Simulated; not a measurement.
## Effective band structure of WSi2 with Al on a Si site

Wanted: the spectral function A(k,E) of WSi2 with Al on a Si site along the parent's path. Spin–orbit coupling is left out of the bands throughout.

Program: an electronic-structure code. Level of theory: DFT, PBE, plane-wave PAW, default files, scalar-relativistic. Results are calculated unless marked as measured.

Most raw output is cut from this account.

## (1) The host crystal

It takes space group I4/mmm (No. 139, tetragonal). Conventional cell: a = 3.214 Å, b = 3.214 Å, c = 7.830 Å, α = 90.00°, β = 90.00°, γ = 90.00°. Nearest to W lie 10 Si at 2.62 Å. Si has 5 Si at 2.59 to 2.63 Å and 5 W at 2.62 Å nearest. Farther neighbours are not listed.

## (2) The host crystal

The perfect host is the reference for the supercell.

File input.yaml:

```yaml
crystal:
  lattice:
    - [-1.6069, 1.6069, 3.91495]
    - [1.6069, -1.6069, 3.91495]
    - [1.6069, 1.6069, -3.91495]
  atoms:
    - { symbol: W, position: [0.0, 0.0, 0.0] }
    - { symbol: Si, position: [0.6653, 0.6653, 0.0] }
    - { symbol: Si, position: [0.3347, 0.3347, 0.0] }
kpoints:
  mp_grid: { grid: [10, 10, 10] }
scf:
  occupations: { method: fermi_dirac, width: 0.05 }
  n_extra_bands: 4
hamiltonian:
  xc: pbe
  pseudopotentials: { kind: paw }
output:
  forces: true
  stress: true
```

Command:

```
> dft run input.yaml --threads 2 --pin off --max-ram 6144MiB --backend cpu --events-out ev --progress --plain --runs-dir out
```

Elapsed: 2.4 s, on 2 threads of Arm Neoverse V1, shared host; peak memory 0.35 GiB.

This step gave:

```
free energy             : -11657.4535 eV
energy at zero smearing : -11657.4518 eV
smearing term TS        : 0.003318 eV
Fermi energy            : 16.75 eV
symmetry operations     : 16
pressure                : 3.300 GPa
```

At this lattice the functional leaves a pressure of 3.3 GPa, which widens the bands against the functional's own equilibrium.

The run ends at a pressure of 3.30 GPa, with forces up to 0.043 eV/Å.

## (3) Relaxation

System of this step: AlSi15W8. The cell holds 24 atoms: 8 W, 15 Si and 1 Al. Cell: a = 6.428 Å, b = 6.428 Å, c = 7.830 Å, α = 90.0°, β = 90.0°, γ = 90.0°. It derives from Si2W. How the cell was made: dopant; site: Si; dopant: Al. Nearest the centre at fractional (0.250, 0.250, 0.835): Al20 at 0.00 Å, Si12 at 2.59 Å, W3 at 2.62 Å, W1 at 2.62 Å, W5 at 2.62 Å, W2 at 2.62 Å, W4 at 2.62 Å, Si9 at 2.63 Å.

Atoms near a foreign or missing neighbour move off the ideal sites, so they are relaxed first.

File input.yaml:

```yaml
crystal:
  lattice:
    - [6.4276, 0.0, 0.0]
    - [0.0, 6.4276, 0.0]
    - [0.0, 0.0, 7.8299]
  atoms:
    - { symbol: W, position: [0.0, 0.0, 0.0] }
    - { symbol: W, position: [0.5, 0.0, 0.0] }
    - { symbol: W, position: [0.0, 0.5, 0.0] }
    - { symbol: W, position: [0.25, 0.25, 0.5] }
    - { symbol: W, position: [0.5, 0.5, 0.0] }
    - { symbol: W, position: [0.75, 0.25, 0.5] }
    - { symbol: W, position: [0.25, 0.75, 0.5] }
    - { symbol: W, position: [0.75, 0.75, 0.5] }
    - { symbol: Si, position: [0.0, 0.0, 0.6653] }
    - { symbol: Si, position: [0.5, 0.0, 0.6653] }
    - { symbol: Si, position: [0.0, 0.5, 0.6653] }
    - { symbol: Si, position: [0.25, 0.25, 0.1653] }
    - { symbol: Si, position: [0.5, 0.5, 0.6653] }
    - { symbol: Si, position: [0.75, 0.25, 0.1653] }
    - { symbol: Si, position: [0.25, 0.75, 0.1653] }
    - { symbol: Si, position: [0.75, 0.75, 0.1653] }
    - { symbol: Si, position: [0.0, 0.0, 0.3347] }
    - { symbol: Si, position: [0.5, 0.0, 0.3347] }
    - { symbol: Si, position: [0.0, 0.5, 0.3347] }
    - { symbol: Al, position: [0.25, 0.25, 0.8347] }
    - { symbol: Si, position: [0.5, 0.5, 0.3347] }
    - { symbol: Si, position: [0.75, 0.25, 0.8347] }
    - { symbol: Si, position: [0.25, 0.75, 0.8347] }
    - { symbol: Si, position: [0.75, 0.75, 0.8347] }
kpoints:
  mp_grid: { grid: [6, 6, 4] }
scf:
  occupations: { method: fermi_dirac, width: 0.05 }
  n_extra_bands: 25
hamiltonian:
  xc: pbe
  pseudopotentials: { kind: paw }
output:
  forces: true
relax:
  f_tol: 0.04
  max_steps: 40
```

It took 2.7 min on 2 threads; peak memory 1.2 GiB; 5.4 min of CPU time.

This run has no spin polarisation although its electron count is odd.

The steps of the relaxation:

| step | energy less that of the first step (eV) | largest force component (eV/Å) |
| --- | --- | --- |
| 1 | 0.0000 | 0.8356 |
| 2 | 0.0057 | 0.7498 |
| 3 | -0.0979 | 0.1343 |
| 4 | -0.1005 | 0.0184 |

Relaxation step 2 was tried and not accepted.

Forces are held to the 8 operations that the run works with; a distortion that breaks them can't arise in this run.

The atoms that moved most (Å):

| atom | dx | dy | dz | length |
| --- | --- | --- | --- | --- |
| W4 | 0.000 | 0.000 | -0.042 | 0.042 |
| W1 | -0.021 | -0.021 | 0.019 | 0.035 |
| W2 | 0.021 | -0.021 | 0.019 | 0.035 |
| W3 | -0.021 | 0.021 | 0.019 | 0.035 |
| W5 | 0.021 | 0.021 | 0.019 | 0.035 |
| Si12 | 0.000 | 0.000 | -0.031 | 0.031 |
| Al20 | 0.000 | 0.000 | -0.028 | 0.028 |
| Si14 | 0.000 | 0.000 | 0.013 | 0.013 |

Final coordinates:

```cif
data_structure
_symmetry_space_group_name_H-M 'P 1'
_symmetry_Int_Tables_number 1
_cell_length_a 6.4276
_cell_length_b 6.4276
_cell_length_c 7.8299
_cell_angle_alpha 90.000
_cell_angle_beta 90.000
_cell_angle_gamma 90.000
_cell_volume 323.48
loop_
_atom_site_label
_atom_site_type_symbol
_atom_site_fract_x
_atom_site_fract_y
_atom_site_fract_z
_atom_site_occupancy
W1 W 0.99680 0.99680 0.00241 1
W2 W 0.50320 0.99680 0.00241 1
W3 W 0.99680 0.50320 0.00241 1
W4 W 0.25000 0.25000 0.49459 1
W5 W 0.50320 0.50320 0.00241 1
W6 W 0.75000 0.25000 0.50002 1
W7 W 0.25000 0.75000 0.50002 1
W8 W 0.75000 0.75000 0.50094 1
Si9 Si 0.00068 0.00068 0.66598 1
Si10 Si 0.49932 0.00068 0.66598 1
Si11 Si 0.00068 0.49932 0.66598 1
Si12 Si 0.25000 0.25000 0.16132 1
Si13 Si 0.49932 0.49932 0.66598 1
Si14 Si 0.75000 0.25000 0.16695 1
Si15 Si 0.25000 0.75000 0.16695 1
Si16 Si 0.75000 0.75000 0.16676 1
Si17 Si 0.00009 0.00009 0.33374 1
Si18 Si 0.49991 0.00009 0.33374 1
Si19 Si 0.00009 0.49991 0.33374 1
Al20 Al 0.25000 0.25000 0.83107 1
Si21 Si 0.49991 0.49991 0.33374 1
Si22 Si 0.75000 0.25000 0.83476 1
Si23 Si 0.25000 0.75000 0.83476 1
Si24 Si 0.75000 0.75000 0.83333 1
```

This step gave:

- free energy: -93161.1660 eV
- energy at zero smearing: -93161.1440 eV
- smearing term TS: 0.04402 eV
- Fermi energy: 16.35 eV
- symmetry operations: 8

The relaxation ends 4.2 meV an atom lower, with a largest force component of 0.018 eV/Å.

## (4) Unfolding onto the small cell

The supercell folds the bands of 8 small cells together. Projecting each state on the small cell's wave vectors undoes that and gives the initial-state part of what angle-resolved photoemission maps, without matrix elements.

File input.yaml:

```yaml
crystal:
  lattice:
    - [6.4276, 0.0, 0.0]
    - [0.0, 6.4276, 0.0]
    - [0.0, 0.0, 7.8299]
  atoms:
    - { symbol: W, position: [-0.0031986738, -0.0031986738, 0.0024138391] }
    - { symbol: W, position: [0.5031986738, -0.0031986738, 0.0024138391] }
    - { symbol: W, position: [-0.0031986738, 0.5031986738, 0.0024138391] }
    - { symbol: W, position: [0.25, 0.25, 0.4945900864] }
    - { symbol: W, position: [0.5031986738, 0.5031986738, 0.0024138391] }
    - { symbol: W, position: [0.75, 0.25, 0.5000151606] }
    - { symbol: W, position: [0.25, 0.75, 0.5000151606] }
    - { symbol: W, position: [0.75, 0.75, 0.5009402463] }
    - { symbol: Si, position: [0.0006776228, 0.0006776228, 0.665984739] }
    - { symbol: Si, position: [0.4993223772, 0.0006776228, 0.665984739] }
    - { symbol: Si, position: [0.0006776228, 0.4993223772, 0.665984739] }
    - { symbol: Si, position: [0.25, 0.25, 0.1613163257] }
    - { symbol: Si, position: [0.4993223772, 0.4993223772, 0.665984739] }
    - { symbol: Si, position: [0.75, 0.25, 0.1669486142] }
    - { symbol: Si, position: [0.25, 0.75, 0.1669486142] }
    - { symbol: Si, position: [0.75, 0.75, 0.1667554147] }
    - { symbol: Si, position: [8.86248e-05, 8.86248e-05, 0.3337395127] }
    - { symbol: Si, position: [0.4999113752, 8.86248e-05, 0.3337395127] }
    - { symbol: Si, position: [8.86248e-05, 0.4999113752, 0.3337395127] }
    - { symbol: Al, position: [0.25, 0.25, 0.8310746175] }
    - { symbol: Si, position: [0.4999113752, 0.4999113752, 0.3337395127] }
    - { symbol: Si, position: [0.75, 0.25, 0.8347553282] }
    - { symbol: Si, position: [0.25, 0.75, 0.8347553282] }
    - { symbol: Si, position: [0.75, 0.75, 0.8333327399] }
kpoints:
  mp_grid: { grid: [6, 6, 4] }
scf:
  occupations: { method: fermi_dirac, width: 0.05 }
  n_extra_bands: 25
hamiltonian:
  xc: pbe
  pseudopotentials: { kind: paw }
output:
  forces: true
  stress: true
  dos:
    projected:
      site_lists:
        W: [0, 1, 2, 3, 4, 5, 6, 7]
        Si: [8, 9, 10, 11, 12, 13, 14, 15, 16, 17, 18, 20, 21, 22, 23]
        Al: [19]
    de: 0.05
    e_range: [-30, 12]
    method: { smearing: { sigma: 0.1, scheme: gaussian } }
  eigenstates:
    kpoints:
      - [0.0, 0.0, 0.0]
      - [0.08333333, 0.08333333, 0.0]
      - [0.16666667, 0.16666667, 0.0]
      - [0.25, 0.25, 0.0]
      - [0.33333333, 0.33333333, 0.0]
      - [0.41666667, 0.41666667, 0.0]
      # [... 32 more points ...]
      - [-0.30706, 0.0, 0.0]
      - [-0.168472, 0.0, 0.0]
    e_range: [-9.0, 4.0]
    unfold: { supercell_matrix: [[0, 2, 2], [2, 0, 2], [1, 1, 0]] }
```

Elapsed: 3.4 min, on 2 threads; peak memory 1.6 GiB; 6.8 min of CPU time.

This step gave:

| Item | Value |
| --- | --- |
| pressure | 4.802 GPa |
| zero of energy | Fermi level |
| share of occupied states in no projected shell | 0.0166 of the occupied states in the window |
| DOS at the Fermi level | 5.412 states/eV/cell |

A(k,E), total over k along the path and E. Zero: Fermi level.

Ten even steps from '_' (0.02 eV⁻¹) to '@' (3.52 eV⁻¹), each cell a mean:
```
@@**::::==..--##**------::::::::----..__--@@**__________--::
::----........::::......--::::----::::::==--++::::______----
__________::::..__..__________..__::::::::__::++______....::
____________..____..________..______::::____..==::__..::....
::__________________..........____________::----##--::__::__
....________________::::::::____________........----..--....
__::__________________________..::..____::______..**##++----
____..______________________..::..::..::________..++**--____
____--::..__....::..______..::______--..______..==::::==::__
..::--::------::..::------++::......==--......++==..__::==::
++::..--==++--..__..++**==::--++++++====++++****----::::==**
**++----==------------::--::::::::....::==****::......::..--
----::..____......::____::::________..::::--::::----::______
__::--::______::....____..--____..::::__::________......____
____::==......::--______::..------::..::____________________
____..--++--------..__..__..==--::::--..______________..____
____::--====..::==++::::..::........________________________
::::..____--++--::--##++::____________..::::____________..__
..__________..::::::::::____________........::______________
______________________....__________..______....________..::
________________________..________..__________..____________
________________________..::______..__________..__________..
```
Columns: k along the path (Å⁻¹) from 0 to 5.43 (not evenly spaced); rows upwards: E (eV) from -8.7 to 3.59.

Peaks of A(k,E) at the labelled points: for each region the eleven nearest the zero at most, each over 6 % of that point's highest, less those above the energy where the solved bands run out; weight and spread sum the levels within three half widths or 0.3 eV, so near peaks share levels. Peaks of the spectral function:

| point | weight on | E (eV) | A (1/eV) | weight near the peak | rms spread of levels (eV) |
| --- | --- | --- | --- | --- | --- |
| Γ | total | -6.48 | 1.438 | 0.999 | 0.098 |
| Γ | total | -3.02 | 2.907 | 3.614 | 0.295 |
| Γ | total | -2.5 | 3.283 | 3.316 | 0.28 |
| Γ | total | 0.94 | 1.611 | 0.992 | 0.037 |
| Γ | total | 3.28 | 3.892 | 3.786 | 0.164 |
| Γ | total | 3.48 | 3.809 | 3.809 | 0.17 |
| X | total | -8.18 | 0.234 | 0.114 | 0 |
| X | total | -6.64 | 1.597 | 1.029 | 0.085 |
| X | total | -5.56 | 1.906 | 1.485 | 0.19 |
| X | total | -5.18 | 1.457 | 2.45 | 0.385 |
| X | total | -4.7 | 2.048 | 1.921 | 0.259 |
| X | total | -2.9 | 1.656 | 1.018 | 0.066 |
| X | total | -1.34 | 1.598 | 0.97 | 0 |
| X | total | 3.38 | 3.417 | 2.952 | 0.145 |
| P | total | -8 | 0.258 | 0.109 | 0.038 |
| P | total | -6.24 | 3.434 | 2.891 | 0.126 |
| P | total | -2.08 | 3.223 | 2.49 | 0.191 |
| P | total | 0.4 | 1.031 | 0.974 | 0.184 |
| P | total | 0.7 | 1.002 | 0.965 | 0.173 |
| P | total | 3.3 | 1.62 | 1.006 | 0.067 |
| N | total | -5.36 | 1.386 | 0.961 | 0.112 |
| N | total | -4.46 | 1.421 | 0.988 | 0.12 |
| N | total | -2.44 | 2.93 | 1.976 | 0.095 |
| N | total | -0.12 | 1.607 | 0.995 | 0.031 |
| N | total | 3.06 | 2.408 | 1.971 | 0.161 |
| M | total | -3.52 | 1.65 | 1.028 | 0.079 |
| M | total | -2.22 | 1.702 | 1.008 | 0.027 |
| M | total | -0.2 | 4.459 | 3.911 | 0.143 |
| M | total | 1.12 | 1.691 | 0.993 | 0.038 |
| S | total | -8.48 | 0.409 | 0.655 | 0.205 |
| S | total | -7.38 | 1.582 | 1.035 | 0.118 |
| S | total | -2.64 | 2.163 | 2.346 | 0.215 |
| S | total | -2.32 | 2.505 | 2.946 | 0.26 |
| S | total | 0 | 1.644 | 1.008 | 0.063 |
| S | total | 2.14 | 1.712 | 0.999 | 0.059 |
| S | total | 2.86 | 1.598 | 1.062 | 0.154 |

The DOS has structure finer than the step of the table below, so its rows give means over 0.5 eV, whole bins alone (the curve runs from -15.4 to 3.52 eV). Peaks (eV: height): total -5.88: 10.5, -3.88: 13.5, -2.08: 38.1, 2.83: 23.2; W 5d -2.08: 19.9, 2.83: 11.1; Si 3p -5.88: 6.25, -3.98: 4.91, -2.08: 14.9, 2.83: 5.26; Si 3s -10.68: 2.67, -8.97: 3.68, -7.88: 2.87, 2.83: 3.27; W 6s -11.78: 0.652, -5.88: 0.537, -3.88: 0.899, 2.83: 1.46.

* holds the states left over by the projection beside any projected weight of its own. Table of DOS by E, zero at the Fermi level; means over each step; 7 of 8 lines; values in states/eV/cell:

| E (eV) | total | W 5d | Si 3p | Si 3s | W 6s | W 6p* | Al 3p |
| --- | --- | --- | --- | --- | --- | --- | --- |
| -14.5 | 0 | 0 | 0 | 0 | 0 | 0 | 0 |
| -14.0 | 0.00796 | 2.2e-5 | 1.1e-4 | 0.00430 | 0.00335 | 3.8e-6 | 1.1e-5 |
| -13.5 | 0.690 | 0.00227 | 0.0427 | 0.365 | 0.260 | 0.00157 | 0.00545 |
| -13.0 | 1.56 | 0.0104 | 0.210 | 0.802 | 0.479 | 0.00863 | 0.0273 |
| -12.5 | 2.20 | 0.0312 | 0.437 | 1.09 | 0.540 | 0.0194 | 0.0487 |
| -12.0 | 2.86 | 0.0689 | 0.709 | 1.42 | 0.523 | 0.0383 | 0.0800 |
| -11.5 | 3.33 | 0.131 | 0.939 | 1.63 | 0.459 | 0.0566 | 0.0803 |
| -11.0 | 3.89 | 0.227 | 1.17 | 1.89 | 0.375 | 0.0741 | 0.110 |
| -10.5 | 4.40 | 0.392 | 1.41 | 2.01 | 0.368 | 0.0810 | 0.0986 |
| -10.0 | 5.15 | 0.616 | 1.64 | 2.29 | 0.334 | 0.0928 | 0.122 |
| -9.5 | 6.81 | 1.16 | 1.96 | 3.05 | 0.330 | 0.117 | 0.145 |
| -9.0 | 7.19 | 1.52 | 1.93 | 3.23 | 0.241 | 0.121 | 0.116 |
| -8.5 | 6.24 | 1.28 | 1.95 | 2.54 | 0.185 | 0.108 | 0.0809 |
| -8.0 | 6.35 | 1.51 | 2.06 | 2.25 | 0.181 | 0.0919 | 0.120 |
| -7.5 | 4.05 | 1.06 | 1.41 | 1.28 | 0.117 | 0.0487 | 0.0568 |
| -7.0 | 5.46 | 1.43 | 2.41 | 1.08 | 0.281 | 0.0595 | 0.0672 |
| -6.5 | 6.53 | 1.64 | 3.37 | 0.758 | 0.435 | 0.0790 | 0.120 |
| -6.0 | 9.09 | 2.33 | 5.43 | 0.507 | 0.450 | 0.122 | 0.210 |
| -5.5 | 8.87 | 2.31 | 5.16 | 0.587 | 0.401 | 0.149 | 0.217 |
| -5.0 | 7.65 | 2.19 | 3.95 | 0.816 | 0.332 | 0.139 | 0.179 |
| -4.5 | 6.31 | 2.05 | 2.76 | 0.863 | 0.328 | 0.146 | 0.108 |
| -4.0 | 11.7 | 4.63 | 4.43 | 1.40 | 0.702 | 0.290 | 0.180 |
| -3.5 | 10.6 | 5.02 | 3.47 | 1.07 | 0.469 | 0.303 | 0.141 |
| -3.0 | 13.8 | 7.20 | 4.46 | 1.17 | 0.369 | 0.401 | 0.148 |
| -2.5 | 26.3 | 14.8 | 8.98 | 1.17 | 0.262 | 0.764 | 0.241 |
| -2.0 | 30.1 | 15.7 | 11.4 | 0.945 | 0.158 | 1.10 | 0.612 |
| -1.5 | 12.7 | 6.64 | 4.54 | 0.486 | 0.0405 | 0.460 | 0.498 |
| -1.0 | 7.81 | 5.08 | 1.92 | 0.301 | 0.0217 | 0.253 | 0.211 |
| -0.5 | 6.88 | 5.27 | 1.08 | 0.143 | 0.0137 | 0.245 | 0.107 |
| 0.0 | 5.05 | 4.12 | 0.644 | 0.0363 | 0.00575 | 0.171 | 0.0640 |
| 0.5 | 2.09 | 1.31 | 0.487 | 0.182 | 0.0125 | 0.0673 | 0.0259 |
| 1.0 | 5.59 | 2.79 | 1.63 | 0.787 | 0.0413 | 0.221 | 0.0864 |
| 1.5 | 7.03 | 3.38 | 1.98 | 1.04 | 0.117 | 0.391 | 0.0901 |
| 2.0 | 12.0 | 5.62 | 3.19 | 1.66 | 0.509 | 0.844 | 0.161 |
| 2.5 | 15.4 | 7.51 | 3.61 | 2.11 | 0.753 | 1.23 | 0.168 |
| 3.0 | 20.4 | 9.68 | 4.68 | 2.82 | 1.32 | 1.58 | 0.238 |

Sums over each group's atoms; a table of it gives point samples, which can step over narrow peaks. Table of DOS of the group by E, zero at the Fermi level; values in states/eV:

| E (eV) | W: W 5d | Si: Si 3p | Si: Si 3s | W: W 6s | Al: Al 3p | Al: Al 3s |
| --- | --- | --- | --- | --- | --- | --- |
| -14.0 | 0 | 0 | 2.7e-4 | 2.1e-4 | 0 | 9.8e-6 |
| -13.5 | 0.00220 | 0.0371 | 0.384 | 0.279 | 0.00471 | 0.0129 |
| -13.0 | 0.0106 | 0.221 | 0.849 | 0.507 | 0.0290 | 0.0198 |
| -12.5 | 0.0334 | 0.486 | 1.21 | 0.601 | 0.0542 | 0.0269 |
| -12.0 | 0.0626 | 0.677 | 1.37 | 0.506 | 0.0796 | 0.0237 |
| -11.5 | 0.117 | 0.822 | 1.41 | 0.409 | 0.0695 | 0.0333 |
| -11.0 | 0.206 | 1.10 | 1.79 | 0.358 | 0.110 | 0.0324 |
| -10.5 | 0.421 | 1.51 | 2.13 | 0.403 | 0.102 | 0.0363 |
| -10.0 | 0.626 | 1.69 | 2.38 | 0.345 | 0.127 | 0.0505 |
| -9.5 | 1.12 | 2.06 | 3.15 | 0.357 | 0.153 | 0.0428 |
| -9.0 | 1.56 | 1.99 | 3.36 | 0.239 | 0.118 | 0.0370 |
| -8.5 | 1.23 | 1.90 | 2.46 | 0.163 | 0.0726 | 0.0859 |
| -8.0 | 1.52 | 2.09 | 2.25 | 0.190 | 0.129 | 0.141 |
| -7.5 | 0.947 | 1.22 | 1.11 | 0.0899 | 0.0528 | 0.0687 |
| -7.0 | 1.42 | 2.40 | 1.06 | 0.270 | 0.0634 | 0.154 |
| -6.5 | 1.61 | 3.37 | 0.704 | 0.433 | 0.115 | 0.153 |
| -6.0 | 2.48 | 5.66 | 0.552 | 0.469 | 0.225 | 0.0468 |
| -5.5 | 2.37 | 5.19 | 0.600 | 0.388 | 0.202 | 0.0580 |
| -5.0 | 2.25 | 4.11 | 0.793 | 0.318 | 0.183 | 0.0444 |
| -4.5 | 1.62 | 2.23 | 0.740 | 0.213 | 0.0943 | 0.0487 |
| -4.0 | 4.90 | 4.64 | 1.56 | 0.758 | 0.192 | 0.0753 |
| -3.5 | 5.17 | 3.62 | 1.09 | 0.481 | 0.132 | 0.0799 |
| -3.0 | 7.54 | 4.67 | 1.25 | 0.383 | 0.151 | 0.0872 |
| -2.5 | 15.9 | 9.52 | 1.28 | 0.252 | 0.223 | 0.0739 |
| -2.0 | 16.2 | 12.0 | 0.954 | 0.157 | 0.607 | 0.131 |
| -1.5 | 6.48 | 4.45 | 0.499 | 0.0356 | 0.449 | 0.0607 |
| -1.0 | 4.89 | 1.77 | 0.286 | 0.0205 | 0.190 | 0.0294 |
| -0.5 | 5.01 | 1.05 | 0.130 | 0.0118 | 0.0997 | 0.0178 |
| 0.0 | 4.22 | 0.638 | 0.0320 | 0.00548 | 0.0639 | 0.00294 |
| 0.5 | 1.34 | 0.357 | 0.132 | 0.0104 | 0.0198 | 6.5e-4 |
| 1.0 | 2.89 | 1.66 | 0.851 | 0.0405 | 0.0924 | 0.0284 |
| 1.5 | 3.14 | 1.81 | 0.979 | 0.110 | 0.0761 | 0.0235 |
| 2.0 | 5.56 | 3.22 | 1.60 | 0.539 | 0.164 | 0.0542 |
| 2.5 | 7.13 | 3.33 | 1.78 | 0.729 | 0.147 | 0.0529 |
| 3.0 | 9.64 | 4.73 | 2.89 | 1.21 | 0.236 | 0.142 |

(Part 1 of 2 ends here.)

[Logs are printed without paths, hosts, clocks, repeated set-up lines and the standing remarks that a program may print on its own settings, such as how far it seeks lower states.]

[Hosts, paths, dates, database ids (printed as entryN), source tags and the programs' standing remarks are cut or masked in the printed files.]

[Maps of the electrostatic potential energy from the program leave out the sawtooth potential of an applied field or a dipole correction, so their vacuum need not be flat; work functions include it.]
